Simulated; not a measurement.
# What Ca3GeO (Pm-3m) distorts into

Wanted: the energy along a soft mode of Ca3GeO (Pm-3m) and the structure at the end.

Program: an electronic-structure code. Level of theory: DFT PBEsol, scalar-relativistic, plane waves, PAW; PAW set soft_1. Results are calculated unless marked as measured.

### Step 1. The starting structure

The structure is cubic, space group Pm-3m (No. 221). Conventional cell: a = 4.670 Å, b = 4.670 Å, c = 4.670 Å, α = 90.00°, β = 90.00°, γ = 90.00°. Ca has 2 O at 2.33 Å nearest. Ge has 12 Ca at 3.30 Å nearest. O has 6 Ca at 2.33 Å nearest. Farther neighbours and most contacts between anions are not listed.

### Step 2. Phonons on a q mesh

The cell comes from relaxations at this level that are not shown. Stability and thermal properties need the whole zone. Linear response on a 4×4×4 q mesh gives force constants as far as a supercell of that size would.

The input, input.yaml:

```yaml
crystal:
  lattice:
    - [4.6696542731, 0.0, 0.0]
    - [0.0, 4.6696542731, 0.0]
    - [0.0, 0.0, 4.6696542731]
  atoms:
    - { symbol: Ca, position: [0.5, 0.5, 0.0] }
    - { symbol: Ca, position: [0.0, 0.5, 0.5] }
    - { symbol: Ca, position: [0.5, 0.0, 0.5] }
    - { symbol: Ge, position: [0.0, 0.0, 0.0] }
    - { symbol: O, position: [0.5, 0.5, 0.5] }
kpoints:
  mp_grid: { grid: [8, 8, 8] }
hamiltonian:
  xc: pbesol
  pseudopotentials: { kind: paw, paw: { folder: soft_1 }, xc_functional: pbe }
scf:
  occupations: { method: methfessel_paxton, width: 0.2 }
output:
  eigenvalues: true
phonons:
  method: dfpt
  qmesh: [4, 4, 4]
  temperatures: { t_max: 1000, t_step: 50 }
  qpath:
    path:
      - [[0.0, 0.0, 0.0], [0.0, 0.5, 0.0], [0.5, 0.5, 0.0], [0.0, 0.0, 0.0], [0.5, 0.5, 0.5], [0.0, 0.5, 0.0]]
      - [[0.5, 0.5, 0.5], [0.5, 0.5, 0.0]]
    npoints: 10
```

Command:

```console
> dft run input.yaml --threads 4 --pin off --max-ram 10240MiB --backend cpu --events-out ev --progress --plain --runs-dir out
```

Numbers of over 12 decimals in the logs are rounded to 6 here.

Log:

```text
Engine: dft, x86_64-unknown-linux-gnu
Pseudopotentials: kind: paw
Pseudopotential: Ca, paw, valence charge 10, recommended cutoff 420 eV (normal), soft_1/Ca.paw
Pseudopotential: Ge, paw, valence charge 14, recommended cutoff 420 eV (normal), soft_1/Ge.paw
Pseudopotential: O, paw, valence charge 6, recommended cutoff 420 eV (normal), soft_1/O.paw
Functional definition: PBEsol
  exchange = pbesol_x
  correlation = pbesol_c
Crystal: 5 atoms, lattice volume = 101.825 Å³
Basis set: ecut = 420 eV, 1935 PW (Γ), exchange–correlation on 64×64×64 points (8 copies of the dense FFT grid, shifted against one another)
Bands: 30, of which v1, the nominal top of the filled ones, is band 25 counted from 1 (24 counted from 0)
Symmetry: 48 space group operations
k-points: 35 of 512
Non-local potential: Ca, projectors of the file, l = 0: 3, l = 1: 2, l = 2: 2
Non-local potential: Ge, projectors of the file, l = 0: 2, l = 1: 2, l = 2: 3, l = 3: 1
Non-local potential: O, projectors of the file, l = 0: 2, l = 1: 2, l = 2: 1
PAW form: soft (Blöchl's): semilocal exchange-correlation on the pseudo side does not see the compensation charge
PAW frozen core: Ca, regenerated for the run's functional, and the local potential with it (the file was generated under x = pbe(κ = 0.804, μ = 0.219515), c = pbe(β = 0.066725))
PAW frozen core: Ge, regenerated for the run's functional, and the local potential with it (the file was generated under x = pbe(κ = 0.804, μ = 0.219515), c = pbe(β = 0.066725))
PAW frozen core: O, regenerated for the run's functional, and the local potential with it (the file was generated under x = pbe(κ = 0.804, μ = 0.219515), c = pbe(β = 0.066725))
PAW one-centre angular grid: Ca, 110 points (default); XC on 64 Gauss nodes
PAW one-centre angular grid: Ge, 590 points (default); XC on 64 Gauss nodes
PAW one-centre angular grid: O, 110 points (default); XC on 64 Gauss nodes
Initial density: superposition of atomic densities (chi_scale 0.1, normalization cell, long waves kept (reshape's long-wave potential 0.00 eV rms))
Initial wavefunctions: pseudopotential atomic-orbital guess
Functional: x = pbesol(κ = 0.804, μ = 0.123457), c = pbesol(β = 0.046)
SCF iter   1: F=—  HF=-10203.675412 eV  |F-HF|=—  |Δ(HF+E_count)|=         —  Δρ=1.10e-1  dr2=1.30e1  ethr=3.10e-3  ⟨swp⟩=8.5  Hψ=11267  notcnv=0
automatic band count: the SCF goes on with 35 bands, as 30 were too few: they end inside the smearing window of the response
preconditioner: auto → Resta (q_TF=auto, 2.423 Å⁻¹)  ε∞=2.7  [insulator: Δε(μ)=0.201 eV  Ē_g=18.471 eV  σ=0.200 eV  W_gap=0.63  n_scr=26 (ndim 8)  ℏωp=24.4 eV  f_vac=0.000  D(μ)=0.30/eV (n_scr^D=0)  ε∞_Penn≈2.7]
SCF iter   2: F=—  HF=-10201.218471 eV  |F-HF|=—  |Δ(HF+E_count)|=    2.46e0  S|Δr|=    0.00e0  Δρ=2.03e-2  dr2=6.14e-1  ethr=3.10e-3  ⟨swp⟩=3.0  Hψ=2687  notcnv=0  defer=132
preconditioner: auto → Kerker (q_TF=auto, 2.423 Å⁻¹)  [metal: Δε(μ)=0.075 eV  Ē_g=19.206 eV  σ=0.200 eV  W_gap=0.31  n_scr=26 (ndim 8)  ℏωp=24.4 eV  f_vac=0.000  D(μ)=0.13/eV (n_scr^D=0)]
SCF iter   3: F=—  HF=-10201.190144 eV  |F-HF|=—  |Δ(HF+E_count)|=   2.83e-2  S|Δr|=    0.00e0  Δρ=1.06e-2  dr2=2.03e-1  ethr=1.23e-3  ⟨swp⟩=2.0  Hψ=1884  notcnv=0  defer=140
SCF iter   4: F=—  HF=-10201.179658 eV  |F-HF|=—  |Δ(HF+E_count)|=   1.05e-2  S|Δr|=    0.00e0  Δρ=4.30e-3  dr2=4.48e-2  ethr=4.06e-4  ⟨swp⟩=2.1  Hψ=1840  notcnv=0  defer=140
SCF iter   5: F=—  HF=-10201.161138 eV  |F-HF|=—  |Δ(HF+E_count)|=   1.85e-2  S|Δr|=    0.00e0  Δρ=1.99e-3  dr2=8.44e-3  ethr=8.96e-5  ⟨swp⟩=2.1  Hψ=2292  notcnv=0  defer=135
SCF iter   6: F=—  HF=-10201.159504 eV  |F-HF|=—  |Δ(HF+E_count)|=   1.63e-3  S|Δr|=    0.00e0  Δρ=6.07e-4  dr2=7.27e-4  ethr=1.69e-5  ⟨swp⟩=2.0  Hψ=1859  notcnv=0  defer=135
SCF iter   7: F=—  HF=-10201.159332 eV  |F-HF|=—  |Δ(HF+E_count)|=   1.72e-4  S|Δr|=    0.00e0  Δρ=2.67e-4  dr2=1.16e-4  ethr=1.45e-6  ⟨swp⟩=2.9  Hψ=1929  notcnv=0  defer=135
SCF iter   8: F=—  HF=-10201.159310 eV  |F-HF|=—  |Δ(HF+E_count)|=   2.20e-5  S|Δr|=    0.00e0  Δρ=4.37e-5  dr2=2.58e-6  ethr=2.31e-7  ⟨swp⟩=2.0  Hψ=1350  notcnv=0  defer=135
SCF iter   9: F=—  HF=-10201.159311 eV  |F-HF|=—  |Δ(HF+E_count)|=   1.97e-6  S|Δr|=    0.00e0  Δρ=9.35e-6  dr2=8.13e-8  ethr=5.16e-9  ⟨swp⟩=2.0  Hψ=1862  notcnv=0  defer=135
SCF iter  10: F=—  HF=-10201.159311 eV  |F-HF|=—  |Δ(HF+E_count)|=   6.21e-8  S|Δr|=    0.00e0  Δρ=2.26e-6  dr2=5.56e-9  ethr=1.63e-10  ⟨swp⟩=2.0  Hψ=1860  notcnv=0  defer=135
[...]
SCF 1 converged in 13 iterations: F = -10201.159311 eV  dr2 = 3.53e-12
  greatest PAW one-centre occupation: 0.998 electrons in one spin orbital (limit 2), on the Ge atom at site 3 (counted from 0), in its partial waves of l = 2
Initial density: read from a saved state, or passed on in memory by an earlier SCF of this step, an earlier step, the calling program or the single point that the run made first
[...]
SCF iter   1: F=—  HF=-10201.159311 eV  |F-HF|=—  |Δ(HF+E_count)|=         —  Δρ=4.37e-7  dr2=1.02e-10  ethr=3.32e-7  ⟨swp⟩=3.1  Hψ=7588  notcnv=0
eigensolver tolerance schedule: the retry pair's looser diagonalisation over-reported the residual by 1634701.46 of it (diagonalisation noise at an unbounded share of the residual, at the tolerance the schedule requests for it); recorded, not acted on — ethr = c·dr2/N_el stays at c = 1.0e-1
preconditioner: auto → Kerker (q_TF=auto, 2.423 Å⁻¹)  [metal: Δε(μ)=0.102 eV  Ē_g=18.381 eV  σ=0.200 eV  W_gap=0.41  n_scr=26 (ndim 8)  ℏωp=24.4 eV  f_vac=0.000  D(μ)=0.12/eV (n_scr^D=0)]
SCF iter   2: F=—  HF=-10201.159311 eV  |F-HF|=—  |Δ(HF+E_count)|=   3.17e-8  S|Δr|=    0.00e0  Δρ=2.00e-7  dr2=2.37e-11  ethr=1.00e-12  ⟨swp⟩=4.1  Hψ=2986  notcnv=0
SCF iter   3: F=—  HF=-10201.159311 eV  |F-HF|=—  |Δ(HF+E_count)|=  3.64e-12  S|Δr|=    0.00e0  Δρ=1.31e-7  dr2=1.04e-11  ethr=1.00e-12  ⟨swp⟩=2.0  Hψ=2064  notcnv=0
SCF iter   4: F=-10201.159311 eV  HF=-10201.159311 eV  |F-HF|=0.00e0  |Δ(HF+E_count)|=  3.64e-12  S|Δr|=    0.00e0  Δρ=7.56e-8  dr2=4.01e-12  ethr=1.00e-12  ⟨swp⟩=2.0  Hψ=2059  notcnv=0
SCF 2 converged in 4 iterations: F = -10201.159311 eV  dr2 = 4.01e-12
k-points: 75 of 512 (irreducible under 8 space group operations, time reversal used)
iter 1 solved again at ethr=1.94e-7 eV; its pass at ethr=3.10e-3 eV (dr2=9.71e-5 eV) is discarded
SCF iter   1: F=—  HF=-10201.159199 eV  |F-HF|=—  |Δ(HF+E_count)|=         —  Δρ=6.61e-6  dr2=5.21e-8  ethr=1.94e-7  ⟨swp⟩=3.0  Hψ=13769  notcnv=0  defer=218
[...]
SCF 3 converged in 5 iterations: F = -10201.159198 eV  dr2 = 2.85e-11
NSCF: frozen V_eff on 20 k-points
NSCF: frozen V_eff on 35 k-points
[...]
DFPT response loops at q = (0, 0, 0) (fractional): preconditioner auto → Kerker (q_TF=auto, 2.423 Å⁻¹) (partly filled bands, converged f_vac=0.000); β = 1.00, the filter's whole step (`scf.mixing.beta` (0.50) is not read by the response loops under this deck's `scf.mixing.preconditioner`; to damp them name `kerker` or `kerker_dos`, under which they read `scf.mixing.beta`, and type it under 1.00, their step now; both keys bind the ground state too); Broyden in place of MSR1
NSCF: frozen V_eff on 400 k-points
DFPT response loops at q = (0, 0, 0.25) (fractional): mixed as the last ones told, above
NSCF: frozen V_eff on 250 k-points
DFPT response loops at q = (0, 0, -0.5) (fractional): mixed as the last ones told, above
NSCF: frozen V_eff on 640 k-points
DFPT response loops at q = (0, 0.25, 0.25) (fractional): mixed as the last ones told, above
NSCF: frozen V_eff on 400 k-points
DFPT response loops at q = (0, 0.25, -0.5) (fractional): mixed as the last ones told, above
NSCF: frozen V_eff on 250 k-points
DFPT response loops at q = (0, -0.5, -0.5) (fractional): mixed as the last ones told, above
NSCF: frozen V_eff on 1024 k-points
DFPT response loops at q = (0.25, 0.25, 0.25) (fractional): mixed as the last ones told, above
NSCF: frozen V_eff on 640 k-points
DFPT response loops at q = (0.25, 0.25, -0.5) (fractional): mixed as the last ones told, above
NSCF: frozen V_eff on 400 k-points
DFPT response loops at q = (0.25, -0.5, -0.5) (fractional): mixed as the last ones told, above
NSCF: frozen V_eff on 250 k-points
DFPT response loops at q = (-0.5, -0.5, -0.5) (fractional): mixed as the last ones told, above
SCF converged after 13 iterations
Stability not checked: this state was not tested for a lower state beside it, because cold or Methfessel-Paxton smearing, or corrected tetrahedra, fill the levels in a way that the test cannot read (fill_not_monotonic; see scf.lower_state_search)
Free energy (F): -10201.159311 eV
Harris-Foulkes:  -10201.159311 eV  (|F-HF|=7.28e-12)
Internal energy: -10201.159784 eV  (E = F + TS)
E sigma→0 (E₀):  -10201.159429 eV
Entropy (-TS):   0.000472 eV (0.094 meV/atom)
Fermi energy:    9.374979 eV
Step filling:    the computed levels leave a gap of 0.0000 eV = 0.0 smearing widths at the electron count; against every level under it full and every level over it empty, smearing changes F+E_penalty+E_count by -0.113 meV and its σ→0 estimate by -0.231 meV
--- Per-component energies (eV) ---
  E_band       = -503.144038
  E_kinetic    = 1028.358168
  E_local      = -4528.728210  (includes V_loc(G=0)·N_el)
  E_nonlocal   = 545.251466
  E_hartree    = 1818.990464
  E_xc         = -524.295003
  E_vxc        = -633.611357  (∫ρ·V_xc dr)
  E_paw        = -4660.432163  (= ΣΔE_a)
  E_vpaw       = -552.395833  (= ΣTr[D̂ρ^β])
  E_aug_tail   = 0.000769  (compensation charges beyond the density's cutoff)
  E_ewald      = -3881.614884
  E_core_change = 1.309609  (= ΣΔE_core)
  E_smearing   = 0.000472  (= −TS)
  E_closure    = 0.000000  (closes the sum)
  Σ components = -10201.159311   (vs F -10201.159311, Δ=0.00e0)
--- Band table (eV; the first three rows and the last of 35) ---
  k-point 0: bands = [... 21 lower, 5.0709, 9.3451, 9.3451, 9.4470, 9.4470, 9.4470, 10.0272, 10.0272, ... 6 higher]
  k-point 1: bands = [... 21 lower, 5.0494, 8.3318, 9.1401, 9.1401, 9.4712, 9.9942, 10.0835, 10.4577, ... 6 higher]
  k-point 2: bands = [... 21 lower, 4.9994, 7.2702, 8.7809, 8.7809, 9.8215, 10.2373, 10.4750, 11.1779, ... 6 higher]
  k-point 34: bands = [... 21 lower, 3.6313, 7.8881, 7.8881, 7.8881, 10.5005, 10.5005, 10.5005, 12.1553, ... 6 higher]
--- Phonons (Γ-DFPT): 4 representative perturbations + reference (Σ response iterations 12) ---
  ASR residual: 2.853e-4 → 0.000e0 eV/Å²; symmetrization residual: 6.030e-6 eV/Å²
  ASR residual per site (eV/Å²): 2.85e-4 2.85e-4 2.85e-4 8.39e-6 1.72e-4
  Γ frequencies (cm⁻¹): 0.00 0.00 0.00 109.05 109.05 109.05 133.11 133.11 133.11 262.45 262.45 262.45 342.46 342.46 342.46
--- Phonons (arbitrary-q DFPT): 10 irreducible q on the 4×4×4 mesh ---
  q = [0.0000, 0.0000, 0.0000] (star 1, of the zone-centre solve; hermiticity 1.33e-6, symmetrization 1.98e-12): -0.00 0.00 0.00 109.05 109.05 109.05 133.11 133.11 133.11 262.45 262.45 262.45 342.46 342.46 342.46
  q = [0.0000, 0.0000, 0.2500] (star 6, 9 solved perturbations in 1560 linear systems a pass and spin channel, the states on 200 of 512 k-point pairs; hermiticity 1.03e-6, symmetrization 2.05e-12): 63.67 63.67 96.91 112.66 112.66 134.37 140.53 140.53 166.39 254.69 254.69 273.01 344.42 344.42 403.63
  q = [0.0000, 0.0000, -0.5000] (star 3, 9 solved perturbations in 975 linear systems a pass and spin channel, the states on 125 of 512 k-point pairs; hermiticity 5.71e-7, symmetrization 1.75e-8): 99.06 99.06 99.17 99.17 128.39 134.74 153.15 153.15 188.32 244.91 244.91 276.00 346.18 346.18 422.61
  q = [0.0000, 0.2500, 0.2500] (star 12, 9 solved perturbations in 2460 linear systems a pass and spin channel, the states on 320 of 512 k-point pairs; hermiticity 4.61e-7, symmetrization 1.72e-13): 75.13 84.90 110.90 111.77 118.92 130.46 141.08 142.04 195.99 238.45 244.63 293.14 344.91 359.91 393.50
  q = [0.0000, 0.2500, -0.5000] (star 12, 15 solved perturbations on 200 of 512 k-point pairs; hermiticity 8.55e-7, symmetrization 3.49e-8): 74.60 100.76 112.98 119.61 120.53 127.93 150.18 150.55 221.65 223.82 231.26 306.18 345.33 367.27 397.80
  q = [0.0000, -0.5000, -0.5000] (star 3, 9 solved perturbations in 975 linear systems a pass and spin channel, the states on 125 of 512 k-point pairs; hermiticity 3.37e-7, symmetrization 1.16e-7): -29.41 102.38 118.00 118.00 146.72 146.72 147.87 147.87 204.08 210.51 244.47 336.42 344.56 380.35 380.35
  q = [0.2500, 0.2500, 0.2500] (star 8, 4 solved perturbations in 1376 linear systems a pass and spin channel, the states on 512 of 512 k-point pairs; hermiticity 5.21e-7, symmetrization 3.63e-12): 76.74 76.74 92.62 114.49 114.49 116.99 175.13 175.13 191.80 233.60 233.60 304.48 362.11 362.11 390.42
  q = [0.2500, 0.2500, -0.5000] (star 12, 9 solved perturbations in 2460 linear systems a pass and spin channel, the states on 320 of 512 k-point pairs; hermiticity 5.86e-7, symmetrization 1.52e-7): 67.46 79.69 85.20 111.25 112.96 119.40 170.83 197.77 215.52 219.26 224.65 313.31 364.61 379.93 389.56
  q = [0.2500, -0.5000, -0.5000] (star 6, 9 solved perturbations in 1560 linear systems a pass and spin channel, the states on 200 of 512 k-point pairs; hermiticity 6.85e-7, symmetrization 1.02e-7): -34.74 71.90 71.90 111.10 117.39 117.39 198.44 198.44 204.23 214.56 228.08 332.15 383.57 383.57 383.90
  q = [-0.5000, -0.5000, -0.5000] (star 1, 4 solved perturbations in 350 linear systems a pass and spin channel, the states on 125 of 512 k-point pairs; hermiticity 1.37e-8, symmetrization 2.45e-9): -40.30 -40.30 -40.30 116.48 116.48 116.48 204.49 204.49 216.97 216.97 216.97 369.69 387.52 387.52 387.52
  sum rule: each row above includes the acoustic sum rule's correction from the zone centre's row sums; it moved no ω² by more than (1.71 cm⁻¹)²
  mesh force constants: q→R imaginary residual 5.84e-19; ASR residual 2.853e-4 → 0.000e0 eV/Å²; symmetrization residual 5.329e-15 eV/Å²
  interpolated dispersion: 62 rows × 15 modes
  density of states and harmonic sums: on the 16×16×16 q-mesh, interpolated from the force constants of a 4×4×4 supercell (no non-analytic term)
  largest difference from the sums on the solved wave vectors: F 4.38e-2 eV, S 5.49e-5 and C_V 1.19e-5 eV/K
  zero-point energy: 0.186386 eV/cell   skipped modes (ω ≤ 0): 36, of them read as no rigid motion or as one in doubt: 33 (1.055e-1 modes/cell left out, lowest -40.30 cm⁻¹)   left out of the sums: 7.08e-3 of the cell's modes: C_V's classical limit lies that fraction below 3 k_B per atom; for a crystal, a wire or a layer, F and S can be off by more, and a phonons.interpolated_qmesh denser along its periods is the remedy for the sampling
```

It took 13 min on 4 threads of Intel Xeon Platinum 8488C (Sapphire Rapids), shared host; peak memory 3.9 GiB; 48 min of CPU time.

Reading the cycles: dr2 is the Hartree energy of the density residual (eV), the measure of convergence; HF is the Harris–Foulkes estimate of the energy, which meets the free energy F at convergence.

Numbers from this step:

| Item | Value |
| --- | --- |
| volume per atom | 20.36 Å³ |
| gap on the k-mesh | 0 eV |
| sum-rule residual before enforcement | 2.85e-4 eV/Å² |
| lowest frequency on the path | -40.30 cm⁻¹ |
| point group | m-3m |
| highest frequency on the path or at a solved wavevector | 422.8 cm⁻¹ |
| highest optical mode at the zone centre (no LO-TO term) | 342.5 cm⁻¹ |
| lowest optical zone-centre mode | 109.0 cm⁻¹ |
| lowest mode on the q mesh (acoustic modes at Γ apart) | -40.3 cm⁻¹ |

Frequencies (cm⁻¹) solved at each irreducible wavevector; negative means imaginary. Frequencies by wavevector, by row:

```tsv
q in reciprocal lattice units	star	mode 1	mode 2	mode 3	mode 4	mode 13	mode 14	mode 15
0 0 0	1	0	0	0	109	342.5	342.5	342.5
0 0 0.25	6	63.7	63.7	96.9	112.7	344.4	344.4	403.6
0 0 -0.5	3	99.1	99.1	99.2	99.2	346.2	346.2	422.6
0 0.25 0.25	12	75.1	84.9	110.9	111.8	344.9	359.9	393.5
0 0.25 -0.5	12	74.6	100.8	113	119.6	345.3	367.3	397.8
0 -0.5 -0.5	3	-29.4	102.4	118	118	344.6	380.4	380.4
0.25 0.25 0.25	8	76.7	76.7	92.6	114.5	362.1	362.1	390.4
0.25 0.25 -0.5	12	67.5	79.7	85.2	111.2	364.6	379.9	389.6
0.25 -0.5 -0.5	6	-34.7	71.9	71.9	111.1	383.6	383.6	383.9
-0.5 -0.5 -0.5	1	-40.3	-40.3	-40.3	116.5	387.5	387.5	387.5
```

Interpolated from a 4×4×4 q mesh. Phonon branches along the path, in cm⁻¹:

```tsv
point	branch 1	branch 2	branch 3	branch 4	branch 12	branch 13	branch 14	branch 15
Γ	0	0	0	109	262	342	342	342
halfway	64	64	97	113	273	344	344	404
X	99	99	99	99	276	346	346	423
halfway	75	101	113	120	306	345	367	398
M	-29	102	118	118	336	345	380	380
halfway	75	85	111	112	293	345	360	394
Γ	0	0	0	109	262	342	342	342
halfway	77	77	93	114	304	362	362	390
R	-40	-40	-40	116	370	388	388	388
halfway	68	80	85	111	313	365	380	390
X	99	99	99	99	276	346	346	423
jump to R	-40	-40	-40	116	370	388	388	388
halfway	-35	72	72	111	332	384	384	384
M	-29	102	118	118	336	345	380	380
```

Symmetry leaves 10 wavevectors to solve. The lowest mode among them, the acoustic zeros apart, lies at q = (-0.5, -0.5, -0.5) and is imaginary, 40.3i cm⁻¹, so the energy falls along it.

### Step 3. The mode frozen in, largest atomic shift 0 Å

The mode followed lies at q = (-0.5, -0.5, -0.5) with frequency 40.3i cm⁻¹ and is 3-fold degenerate, the softest among the wavevectors solved. At small amplitude the distorted cell has space group no. 167 by a symmetry search on the positions. The undistorted cell that holds it gives the zero of energy on the same k mesh.

System of this step: Ca3GeO. It takes space group Pm-3m (No. 221, cubic). The conventional cell has a = 4.670 Å, b = 4.670 Å, c = 4.670 Å, α = 90.00°, β = 90.00°, γ = 90.00°. Ca has 2 O at 2.33 Å nearest. Ge has 12 Ca at 3.30 Å nearest. O has 6 Ca at 2.33 Å nearest. Farther neighbours and most contacts between anions are not listed.

input.yaml, the sections that differ from step 2:

```yaml
crystal:
  lattice:
    - [4.6696542731, 4.6696542731, 0.0]
    - [4.6696542731, 0.0, 4.6696542731]
    - [4.6696542731, 0.0, -4.6696542731]
  atoms:
    - { symbol: Ca, position: [0.5, 0.0, 0.0] }
    - { symbol: Ca, position: [0.5, 0.5, 0.5] }
    - { symbol: Ca, position: [0.5, 0.0, 0.5] }
    - { symbol: Ca, position: [0.5, 0.5, 0.0] }
    - { symbol: Ca, position: [0.0, 0.5, 0.0] }
    - { symbol: Ca, position: [0.0, 0.0, 0.5] }
    - { symbol: Ge, position: [0.0, 0.0, 0.0] }
    - { symbol: Ge, position: [0.0, 0.5, 0.5] }
    - { symbol: O, position: [0.5, 0.25, 0.75] }
    - { symbol: O, position: [0.5, 0.75, 0.25] }
output:
  forces: true
  stress: true
  eigenvalues: true
# kpoints, hamiltonian, scf: as in step 2
# phonons: removed
```

Log:

```text
[...]
Crystal: 10 atoms, lattice volume = 203.650 Å³
Basis set: ecut = 420 eV, 3943 PW (Γ), exchange–correlation on 90×90×90 points (8 copies of the dense FFT grid, shifted against one another)
Bands: 60, of which v1, the nominal top of the filled ones, is band 50 counted from 1 (49 counted from 0)
Symmetry: 96 space group operations
[...]
k-points: 29 of 512
[...]
k-point 0: bands = [... 46 lower, 7.8877, 9.3453, 9.3453, 9.4462, 9.4462, 9.4462, 10.0270, 10.0270, ... 6 higher]
  k-point 1: bands = [... 46 lower, 7.8615, 8.8423, 8.8640, 8.8640, 9.8386, 9.8386, 10.2683, 10.2683, ... 6 higher]
  k-point 2: bands = [... 46 lower, 7.8153, 8.0750, 8.4208, 8.4208, 10.1030, 10.1030, 10.6140, 10.8567, ... 6 higher]
  k-point 28: bands = [... 46 lower, 7.6964, 7.6964, 8.3911, 8.3911, 10.9347, 10.9347, 11.0437, 11.0437, ... 6 higher]
[key lines of the parts left out:]
SCF converged after 10 iterations
Free energy (F): -20402.326729 eV
Fermi energy:    9.378989 eV
P = ⅓ Tr σ = 0.0031 GPa (0.031 kbar)
```

Wall time 5.2 s (4 threads); peak memory 0.76 GiB.

Numbers from this step:

```yaml
pressure: 0.003102 GPa
energy_from_the_undistorted_cell: 0 meV/atom
```

The run ends at a pressure of 0.00 GPa.

[end of part 1 of 3]

[Logs are printed without paths, hosts, clocks, repeated set-up lines and the standing remarks that a program may print on its own settings, such as how far it seeks lower states.]

[Hosts, paths, dates, database ids (printed as entryN), source tags and the programs' standing remarks are cut or masked in the printed files.]
